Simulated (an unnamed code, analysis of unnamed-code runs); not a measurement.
Computed results, one entry a study.

### Spin states of V_Na in Na2MoO4 (Fd-3m)

The cell holds 55 atoms: 15 Na, 8 Mo and 32 O. Its edges and angles: a = 9.086 Å, b = 9.086 Å, c = 9.086 Å, α = 90.0°, β = 90.0°, γ = 90.0°. It derives from Na2MoO4 (space group Fd-3m). Nearest the centre at fractional (0.375, 0.625, 0.875): O33 at 2.51 Å, O24 at 2.51 Å, O53 at 2.51 Å, O49 at 2.51 Å, O29 at 2.51 Å, O43 at 2.51 Å, Na2 at 3.08 Å, Na6 at 3.08 Å.

| Property | Result |
| --- | --- |
| method | plane-wave PAW DFT, PBEsol; single point of a defect supercell from a chosen pattern of moments, total moment held (and 1 further level or step) |
| program | unnamed code and analysis of the unnamed code runs 0.2.0 |
| settings of one run | cutoff 420 eV, 1×1×1 k-mesh, smearing width 0.01 eV, host energy dense -1442.42 eV/atom, host miss at planned k 0.00255631 eV/atom, planned k 1x1x1 Gamma-centred, pattern (0, 1, 0, 0), neighbours (32, 23, 52, 48), cell from the host's, relaxed in a run of its own |
| cost | 6 runs, 1.8 min in all on 4 threads of Arm Neoverse V2, shared host (the runs of this entry) |
| notes | The run is spin-polarised, with a total moment of 1.00 μB a cell (absolute 1.25). One k-point samples the zone, so gaps and level spacings can miss the band edges. Keep in mind: sampling at the zone centre alone can move energies of charged and open-shell states by tenths of an eV or more in cells of this size; PBEsol makes the gap too small and tends to spread out bound carriers; force components of up to 0.25 eV/Å remain in a run at the final settings. |
| lowest total moment (PBEsol) | 1 μB |
| next total moment (PBEsol) | 3 μB, 4.468 eV higher |

Under PBEsol the 6 starts end in 2 distinct energies; a total of 1 μB lies lowest, 4.468 eV under 3 μB. In the lowest state the spheres of these neighbours hold 0.16 of the 1 μB, so most of the spin lies outside them or farther off.

[Hosts, paths, dates, database ids (printed as entryN), source tags and the programs' standing remarks are cut or masked in the printed files.]
